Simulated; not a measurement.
## Cu2O [001], cuprite: uniaxial strain and lateral response

The c axis is held at a set length while the cell relaxes sideways. How do the lateral strain and the stress follow? The strained cell has c along the load; unstrained it is a = 4.2222 Å, b = 4.2222 Å, c = 4.2222 Å, α = 90.00°, β = 90.00°, γ = 90.00°, with 6 atoms.

Calculated with an electronic-structure code, PBEsol, PAW files of the set soft_1, cutoff 600 eV, Fermi–Dirac smearing 0.02 eV, k-mesh 7×7×7, no spin polarisation, no spin-orbit coupling.

Relaxed positions at 0 %:

```csv
atom,x,y,z
Cu,0.2500,0.2500,0.2500
Cu,0.2500,0.7500,0.7500
Cu,0.7500,0.7500,0.2500
Cu,0.7500,0.2500,0.7500
O,0.0000,0.0000,0.0000
O,0.5000,0.5000,0.5000
```

| ε_c (%) | a (Å) | c (Å) | ε_a (%) | σ (GPa, tension positive) |
| --- | --- | --- | --- | --- |
| −3 | 4.2815 | 4.0955 | 1.404 | −0.74 |
| −2 | 4.2616 | 4.1377 | 0.932 | −0.51 |
| −1 | 4.2419 | 4.1800 | 0.468 | −0.26 |
| 0 | 4.2222 | 4.2222 | 0.000 | 0.00 |
| 1 | 4.2025 | 4.2644 | −0.467 | 0.26 |
| 3 | 4.1631 | 4.3489 | −1.400 | 0.79 |

**Question.** Fit both responses and give the free strain and the stress at +2 %, a row left out above.

Least squares with y = y0 + y1 ε + y2 ε² (ε in %) gives ε_a = 0.000 + (−0.4671) ε + (0.0002) ε² and σ = 0.00 + (0.256) ε + (0.003) ε² GPa. The linear terms put the ratio of free to applied strain at −0.467 and the Young modulus at 26 GPa.

At +2 % the free strain comes out as −0.934 %. The run itself gives −0.937 %, so the estimate misses by 0.003 %; the fitted rows themselves lie up to 0.003 % off the law.

The stress comes out as 0.52 GPa. The run itself gives 0.51 GPa, so the estimate misses by 0.01 GPa, a rounding's worth.

Along a cube axis ν = C12/(C11 + C12) and Y = (C11 − C12)(C11 + 2C12)/(C11 + C12), so C11 = Y(1 − ν)/[(1 + ν)(1 − 2ν)] = 141 GPa and C12 = 124 GPa.

Wall times in the study that this comes from, which may hold more runs than are used here (PBEsol, Cu2O, 6 atoms, k-mesh 7×7×7, cutoff 600 eV), all on 4 threads of Arm Neoverse N1, shared host:

| run | runs | wall time |
| --- | --- | --- |
| cell relaxation | 1 | 21 s |
| cell relaxation and bands | 7 | 29 to 56 s each |

[Logs are printed without paths, hosts, clocks, repeated set-up lines and the standing remarks that a program may print on its own settings, such as how far it seeks lower states.]
